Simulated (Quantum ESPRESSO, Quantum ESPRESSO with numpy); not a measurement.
## GaN: gap against V/V0, fitted and tested on a withheld row

System: GaN, 1 Ga and 1 N in the cell, space group F-43m. Cell as run: a = 3.179, b = 3.179, c = 3.179 Å, angles 60.0, 60.0, 60.0°, 2 atoms. From the study “GaN: band edges against volume”.

Method: DFT PBEsol, scalar-relativistic, plane waves, GBRV ultrasoft pseudopotentials (Quantum ESPRESSO 7.5). Settings shared by all rows: cutoff 45 Ry, 8×8×8 k-mesh. A parabola through the 5 volumes nearest rest with the conduction minimum at Γ gives dE_g/dlnV = -6.32 eV at V/V0 = 1, and the pressures give a bulk modulus of 191 GPa there, so the gap moves by 33 meV/GPa. Semilocal functionals usually give gaps that are too small, and light masses that are too light along with them. Spin–orbit coupling is left out, which can shift and split bands of the heavier elements.

Symmetry fixes shape and sites; hole masses are thermal values and scatter by a few per cent.

The table, with one value held back:

```tsv
V/V0	gap (eV)
0.88	2.537
0.91	2.327
0.94	2.123
0.96	1.990
0.98	1.860
1	?
1.02	1.607
1.04	1.484
1.06	1.364
```

Fit the rows given and predict the gap at V/V0 = 1.

**Law.** While the same band edges bound the gap, it moves smoothly with the deformation; a parabola in u = ln(V/0.98) holds the slope and its change. In symbols, E_g = c0 + c1 u + c2 u², with gap in eV.

**Fit.** Least squares on 8 rows gives c0 = 1.86003, c1 = -6.31166 and c2 = -0.18362.

```tsv
V/V0	u	computed	fit	computed − fit
0.88	-0.10763	2.537	2.5372	-0.0002
0.91	-0.074108	2.327	2.3268	0.0002
0.94	-0.041673	2.123	2.1227	0.0003
0.96	-0.020619	1.990	1.9901	-0.0001
0.98	0	1.860	1.8600	0.0000
1.02	0.040005	1.607	1.6072	-0.0002
1.04	0.059423	1.484	1.4843	-0.0003
1.06	0.078472	1.364	1.3636	0.0004
```

The slope at u = 0 is -6.31 eV per unit of ln V, the volume deformation potential of the gap.

**Prediction.** At V/V0 = 1, u = 0.020203, so the law predicts 1.7324 eV. The computed value is 1.732 eV, within one unit of its last digit of the prediction. The row lies between fitted rows, so this is an interpolation. The miss is of the size of the rounding of the printed values.

Wall times in the study that this comes from, which may hold more runs than are used here (Quantum ESPRESSO's pw.x, PBEsol, GaN, 2 atoms, cutoff 45 Ry), all on 3 MPI ranks of Intel Xeon at 2.80GHz (Skylake/Cascade Lake), shared host:

| run | k-mesh | dense mesh | runs | wall time |
| --- | --- | --- | --- | --- |
| SCF | 8×8×8 | – | 11 | 4.1 to 6 s each |
| cell relaxation | 8×8×8 | – | 1 | 13 s |
| states at fixed density | 16×16×16 | 16×16×16 | 9 | 7.1 to 17 s each |
| bands at fixed density | – | – | 18 | 3.2 to 10 s each |

Each time is that of one step. Some steps read the files of earlier runs, which need not all be listed here.

[Launcher and loader lines and one remark on files are left out of these logs.]

[Logs are printed without paths, hosts, clocks, repeated set-up lines and the standing remarks that a program may print on its own settings, such as how far it seeks lower states.]

[Hosts, paths, dates, database ids (printed as entryN), source tags and the programs' standing remarks are cut or masked in the printed files.]
